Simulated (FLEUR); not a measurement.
# How the volume moves the moments of EuO, part 2 of 2

Wanted: the trend of the moments of EuO with the volume.

FLEUR MaX-R8.1; LDA (VWN) with U = 6 eV on Eu f; all-electron FLAPW, Dirac cores, scalar-relativistic bands.

So far, largest spin moment in the muffin-tin sphere (μB): step 2 (factor 1, start ferro +) 6.94; step 3 (factor 1, start antiferro q=(0,0,1/2) +-) 6.92.

## 4. Factor 1.12, start ferro +

The farthest finished point is shown in full.

The k list default-1 (kpts.xml, not shown) is a Γ-centred 8×8×8 mesh.

inp.xml reads:

```
<?xml version="1.0" encoding="UTF-8" standalone="no"?>
<fleurInput fleurInputVersion="0.39">
   <comment>
      EuO
   </comment>
   <calculationSetup>
      <cutoffs Kmax="3.66" Gmax="11.0" GmaxXC="11.0" numbands="0"/>
      <scfLoop itmax="110" minDistance="0.0001" maxIterBroyd="15" imix="Anderson" alpha="0.05" precondParam="0.0" spinf="2.0" sdNocoIR="T"/>
      <coreElectrons ctail="T" frcor="F" kcrel="0" coretail_lmax="0"/>
      <xcFunctional name="vwn" relativisticCorrections="F"/>
      <magnetism jspins="2"/>
      <soc l_soc="F" theta="0.0" phi="0.0" spav="F"/>
      <expertModes spex="0" secvar="F"/>
      <geometryOptimization l_f="F" forcealpha="1.0" forcemix="BFGS" epsdisp="0.00001" epsforce="0.00001"/>
      <ldaU l_linMix="F" mixParam="0.05" spinf="1.0"/>
   </calculationSetup>
   <cell>
      <bzIntegration valenceElectrons="23.0" mode="hist" fermiSmearingEnergy="0.00183747">
         <kPointListSelection listName="default-1"/>
         <xi:include xmlns:xi="http://www.w3.org/2001/XInclude" href="kpts.xml"> </xi:include>
      </bzIntegration>
      <xi:include xmlns:xi="http://www.w3.org/2001/XInclude" href="sym.xml"> </xi:include>
      <bulkLattice scale="1.0">
         <bravaisMatrix>
            <row-1>    0.0000000000000000     5.0473961955122313     5.0473961955122313</row-1>
            <row-2>    5.0473961955122313     0.0000000000000000     5.0473961955122313</row-2>
            <row-3>    5.0473961955122313     5.0473961955122313     0.0000000000000000</row-3>
         </bravaisMatrix>
      </bulkLattice>
   </cell>
   <atomSpecies>
      <species name="Europium (7.000" element="Eu" atomicNumber="63">
         <mtSphere radius="2.8" gridPoints="925" logIncrement="0.014"/>
         <atomicCutoffs lmax="10" lnonsphr="8"/>
         <electronConfig flipSpins="F">
            <coreConfig>(1s1/2) (2s1/2) (2p1/2) (2p3/2) (3s1/2) (3p1/2) (3p3/2) (4s1/2) (3d3/2) (3d5/2) (4p1/2) (4p3/2) (4d3/2) (4d5/2)</coreConfig>
            <valenceConfig>(5s1/2) (5p1/2) (5p3/2) (6s1/2) (4f5/2) (4f7/2)</valenceConfig>
            <stateOccupation state="(4f5/2)" spinUp="3.0" spinDown="0.0"/>
            <stateOccupation state="(4f7/2)" spinUp="4.0" spinDown="0.0"/>
         </electronConfig>
         <energyParameters s="6" p="6" d="5" f="4"/>
         <ldaU l="3" U="6.0" J="0.0" l_amf="F"/>
         <lo type="SCLO" l="0" n="5" eDeriv="0"/>
         <lo type="SCLO" l="1" n="5" eDeriv="0"/>
      </species>
      <species name="Oxygen (O)" element="O" atomicNumber="8">
         <mtSphere radius="1.64" gridPoints="543" logIncrement="0.02"/>
         <atomicCutoffs lmax="6" lnonsphr="4"/>
         <electronConfig flipSpins="F">
            <coreConfig>(1s1/2)</coreConfig>
            <valenceConfig>(2s1/2) (2p1/2) (2p3/2)</valenceConfig>
            <stateOccupation state="(2p1/2)" spinUp="0.666667" spinDown="0.666667"/>
            <stateOccupation state="(2p3/2)" spinUp="1.333333" spinDown="1.333333"/>
         </electronConfig>
         <energyParameters s="2" p="2" d="3" f="4"/>
      </species>
   </atomSpecies>
   <atomGroups>
      <atomGroup species="Europium (7.000">
         <relPos label="                   1">.0000000000 .0000000000 .0000000000</relPos>
         <force calculate="T" relaxXYZ="TTT"/>
      </atomGroup>
      <atomGroup species="Oxygen (O)">
         <relPos label="                   2">1.000/2.000 1.000/2.000 1.000/2.000</relPos>
         <force calculate="T" relaxXYZ="TTT"/>
      </atomGroup>
   </atomGroups>
   <output dos="F" band="F" slice="F">
      <bandDOS minEnergy="-.5*Htr" maxEnergy="0.5*Htr" sigma="0.015" storeEVData="T"/>
      <plotting iplot="0" polar="F">
         <plot TwoD="T" vec1="  1.0  0.0  0.0" vec2="  0.0  1.0  0.0" vec3="  0.0  0.0  1.0" zero="  0.0  0.0  0.0" file="plot"/>
      </plotting>
      <moessbauerParams electricFieldGradient="F" isomerShift="F" coreHyperfine="F" valenceHyperfine="F"/>
   </output>
</fleurInput>
```

crystal.txt reads:

```
EuO
&input film=F cartesian=F /
0.00000000000  2.67096704110  2.67096704110
2.67096704110  0.00000000000  2.67096704110
2.67096704110  2.67096704110  0.00000000000
1.8897261246
1.0 1.0 1.0

2
63 0.00000000000  0.00000000000  0.00000000000 : 7.000
8 0.50000000000  0.50000000000  0.50000000000

&kpt div1=8 div2=8 div3=8 gamma=T /
```

Started as:

```
> OMP_NUM_THREADS=1 inpgen -f crystal.txt > inpgen.log  # inp.xml is then edited as shown
> OMP_NUM_THREADS=1 mpirun -n 8 fleur_MPI > fleur.log
```

What it wrote:

```text
[banner, memory and clock lines left out]
Welcome to FLEUR        (www.flapw.de)
      MaX-Release 8.1          (www.max-centre.eu)

 ========== k-point set info ==========
 Selected k-point list: default-1
 k-point list type: mesh
 0 x 0 x 0
 Number of k points: 32

 [... set-up left out ...]
 Iteration:     1   Distance:      18.04384848 me/bohr^3
 Iteration:     2   Distance:      14.74753697 me/bohr^3
 Iteration:     3   Distance:       6.07907479 me/bohr^3
 Iteration:     4   Distance:       5.39662570 me/bohr^3
 Iteration:     5   Distance:       4.82783502 me/bohr^3
[...]
[... left out ...]
            <freeEnergy value="-10920.0329128815"/>
            <extrapolationTo0K value="-10920.0329128115"/>
         </totalEnergy>
         [... left out ...]
         <ldaUDensityMatrixConvergence>
            <distance spin="1" distance="0.000000"/>
            <distance spin="2" distance="0.000000"/>
         </ldaUDensityMatrixConvergence>
         <densityConvergence units="me/bohr^3">
            <chargeDensity spin="1" distance="0.0000470318"/>
            <chargeDensity spin="2" distance="0.0000377888"/>
            <overallChargeDensity distance="0.0000546147"/>
            <spinDensity distance="0.0000655532"/>
         </densityConvergence>
      </iteration>
```

It took 7.2 s on 8 MPI ranks of Arm Neoverse V2, shared host; peak memory 0.4 GiB.

Spin moment in the muffin-tin sphere by atom:

| atom | spin moment in the muffin-tin sphere (μB) |
| --- | --- |
| Eu1 | 6.95 |
| O2 | -0.08 |

This step gave:

* free energy: -297149.2334 eV
* program's band gap on this mesh (in a metal only a level spacing): 0.7130 eV
* magnetization: 7 μB
* final state: ferromagnetic, with opposed induced moments

After 19 cycles the largest moment stands at 6.95 μB.

## 5. Factor 1.12, start antiferro q=(0,0,1/2) +-

The k list default-1 (kpts.xml, not shown) is a Γ-centred 8×8×4 mesh.

Changes to inp.xml since step 4:

```diff
@@ -17,3 +17,3 @@
    <cell>
-      <bzIntegration valenceElectrons="23.0" mode="hist" fermiSmearingEnergy="0.00183747">
+      <bzIntegration valenceElectrons="46.0" mode="hist" fermiSmearingEnergy="0.00183747">
          <kPointListSelection listName="default-1"/>
@@ -24,5 +24,5 @@
          <bravaisMatrix>
-            <row-1>    0.0000000000000000     5.0473961955122313     5.0473961955122313</row-1>
-            <row-2>    5.0473961955122313     0.0000000000000000     5.0473961955122313</row-2>
-            <row-3>    5.0473961955122313     5.0473961955122313     0.0000000000000000</row-3>
+            <row-1>    0.0000000000188973     5.0473961955311291     5.0473961954933344</row-1>
+            <row-2>    5.0473961955311291     0.0000000000188973     5.0473961954933344</row-2>
+            <row-3>   10.0947923908921826    10.0947923908921826     0.0000000000377945</row-3>
          </bravaisMatrix>
@@ -39,2 +39,16 @@
             <stateOccupation state="(4f7/2)" spinUp="4.0" spinDown="0.0"/>
+         </electronConfig>
+         <energyParameters s="6" p="6" d="5" f="4"/>
+         <ldaU l="3" U="6.0" J="0.0" l_amf="F"/>
+         <lo type="SCLO" l="0" n="5" eDeriv="0"/>
+         <lo type="SCLO" l="1" n="5" eDeriv="0"/>
+      </species>
+      <species name="Europium (-7.000" element="Eu" atomicNumber="63">
+         <mtSphere radius="2.8" gridPoints="925" logIncrement="0.014"/>
+         <atomicCutoffs lmax="10" lnonsphr="8"/>
+         <electronConfig flipSpins="F">
+            <coreConfig>(1s1/2) (2s1/2) (2p1/2) (2p3/2) (3s1/2) (3p1/2) (3p3/2) (4s1/2) (3d3/2) (3d5/2) (4p1/2) (4p3/2) (4d3/2) (4d5/2)</coreConfig>
+            <valenceConfig>(5s1/2) (5p1/2) (5p3/2) (6s1/2) (4f5/2) (4f7/2)</valenceConfig>
+            <stateOccupation state="(4f5/2)" spinUp="0.0" spinDown="3.0"/>
+            <stateOccupation state="(4f7/2)" spinUp="0.0" spinDown="4.0"/>
          </electronConfig>
@@ -62,4 +76,9 @@
       </atomGroup>
+      <atomGroup species="Europium (-7.000">
+         <relPos label="                   2">.0000000000 .0000000000 1.000/2.000</relPos>
+         <force calculate="T" relaxXYZ="TTT"/>
+      </atomGroup>
       <atomGroup species="Oxygen (O)">
-         <relPos label="                   2">1.000/2.000 1.000/2.000 1.000/2.000</relPos>
+         <relPos label="                   3">1.000/2.000 1.000/2.000 1.000/4.000</relPos>
+         <relPos label="                   4">1.000/2.000 1.000/2.000 -1.000/4.000</relPos>
          <force calculate="T" relaxXYZ="TTT"/>
```

crystal.txt reads:

```
EuO
&input film=F cartesian=F /
0.00000000001  2.67096704111  2.67096704109
2.67096704111  0.00000000001  2.67096704109
5.34193408213  5.34193408213  0.00000000002
1.8897261246
1.0 1.0 1.0

4
63 0.00000000000  0.00000000000  0.00000000000 : 7.000
63 0.00000000000  0.00000000000  0.50000000000 : -7.000
8 0.50000000000  0.50000000000  0.25000000000
8 0.50000000000  0.50000000000  0.75000000000

&kpt div1=8 div2=8 div3=4 gamma=T /
```

What it wrote:

```text
[banner, memory and clock lines left out]
Welcome to FLEUR        (www.flapw.de)
      MaX-Release 8.1          (www.max-centre.eu)

 ========== k-point set info ==========
 Selected k-point list: default-1
 k-point list type: mesh
 0 x 0 x 0
 Number of k points: 80

 [... set-up left out ...]
 Iteration:     1   Distance:      18.02156678 me/bohr^3
 Iteration:     2   Distance:      14.73972184 me/bohr^3
 Iteration:     3   Distance:       6.09304941 me/bohr^3
 Iteration:     4   Distance:       5.70774084 me/bohr^3
 Iteration:     5   Distance:       5.23797097 me/bohr^3
[...]
[... left out ...]
            <freeEnergy value="-21840.0650199345"/>
            <extrapolationTo0K value="-21840.0650199345"/>
         </totalEnergy>
         [... left out ...]
         <ldaUDensityMatrixConvergence>
            <distance spin="1" distance="0.000001"/>
            <distance spin="2" distance="0.000001"/>
         </ldaUDensityMatrixConvergence>
         <densityConvergence units="me/bohr^3">
            <chargeDensity spin="1" distance="0.0000569189"/>
            <chargeDensity spin="2" distance="0.0000569197"/>
            <overallChargeDensity distance="0.0000965232"/>
            <spinDensity distance="0.0000603532"/>
         </densityConvergence>
      </iteration>
```

It took 36 s on 8 MPI ranks; peak memory 0.69 GiB.

Read from the output:

```
free energy                                                       : -594298.4449 eV
program's band gap on this mesh (in a metal only a level spacing) : 1.223 eV
magnetization                                                     : 0 μB
final state                                                       : antiferromagnetic
largest moment                                                    : 6.941 μB
```

After 15 cycles the largest moment stands at 6.94 μB.

## 6. The series

In all 18 runs were made at the factors 0.88, 0.91, 0.94, 0.97, 1, 1.03, 1.06, 1.09 and 1.12, of which 18 converged. The tables hold the factors at which the parallel start converged, and CPU times count converged runs alone. Differences are of free energies.

Final states:

```
volume factor                                      ferro +  antiferro q=(0,0,1/2) +-  CPU time (s)
         0.88  ferromagnetic, with opposed induced moments         antiferromagnetic         338.4
         0.91  ferromagnetic, with opposed induced moments         antiferromagnetic         297.4
         0.94  ferromagnetic, with opposed induced moments         antiferromagnetic         320.3
         0.97  ferromagnetic, with opposed induced moments         antiferromagnetic         297.4
            1  ferromagnetic, with opposed induced moments         antiferromagnetic         282.3
         1.03  ferromagnetic, with opposed induced moments         antiferromagnetic         295.6
         1.06  ferromagnetic, with opposed induced moments         antiferromagnetic         314.7
         1.09  ferromagnetic, with opposed induced moments         antiferromagnetic         352.2
         1.12  ferromagnetic, with opposed induced moments         antiferromagnetic         340.6
```

The energy over the lowest point, ferro + by volume factor:

```
volume factor  energy over the lowest point, ferro + (meV a primitive cell)
       0.8800                                                          52.6
       0.9100                                                          18.3
       0.9400                                                             0
       0.9700                                                          9.43
       1.0000                                                          36.6
       1.0300                                                          77.7
       1.0600                                                           132
       1.0900                                                           206
       1.1200                                                           280
```

The largest sphere moment by volume factor:

| volume factor | ferro + (μB) | antiferro q=(0,0,1/2) +- (μB) |
| --- | --- | --- |
| 0.8800 | 6.93 | 6.89 |
| 0.9100 | 6.93 | 6.90 |
| 0.9400 | 6.94 | 6.91 |
| 0.9700 | 6.94 | 6.92 |
| 1.0000 | 6.94 | 6.92 |
| 1.0300 | 6.95 | 6.93 |
| 1.0600 | 6.95 | 6.93 |
| 1.0900 | 6.95 | 6.94 |
| 1.1200 | 6.95 | 6.94 |

The net moment, ferro + stays at 7.00 μB a primitive cell for volume factor from 0.88 to 1.12.

Table of energy less that of the parallel start, antiferro q=(0,0,1/2) +- by volume factor:

| volume factor | energy less that of the parallel start, antiferro q=(0,0,1/2) +- (meV a seeded atom) |
| --- | --- |
| 0.8800 | 35.4 |
| 0.9100 | 30.9 |
| 0.9400 | 26.5 |
| 0.9700 | 22.4 |
| 1.0000 | 19.0 |
| 1.0300 | 16.4 |
| 1.0600 | 14.3 |
| 1.0900 | 12.5 |
| 1.1200 | 11.0 |

## 7. Outcome

- largest moment, parallel start: 6.93 μB at 0.88, 6.95 μB at 1.12
- net moment, parallel start: 7.00 to 7 μB a primitive cell
- start antiferro q=(0,0,1/2) +- less the parallel start: +35.4 meV at 0.88, +11.0 meV at 1.12, a seeded atom

In words: The largest moment of the parallel start goes from 6.93 μB at 0.88 to 6.95 μB at 1.12. Its energy is least at 0.94 of the points run. The start antiferro q=(0,0,1/2) +- lies over the parallel start at every point where both finished. The opposed order is one of several, taken for its small cell; another can lie lower, so the scan does not name the ground state. Atoms were not relaxed at any point. The f shell is half filled, so the spin-only picture is fair.

[Logs and program files are shortened in this print: banners, set-up blocks, solver, clock and traceback lines can be left out without a mark of their own.]

[Logs are printed without paths, hosts, clocks, repeated set-up lines and the standing remarks that a program may print on its own settings, such as how far it seeks lower states.]

[Hosts, paths, dates, database ids (printed as entryN), source tags and the programs' standing remarks are cut or masked in the printed files.]

[Where a cell is said to come from a database of computed structures, the database is the Materials Project.]
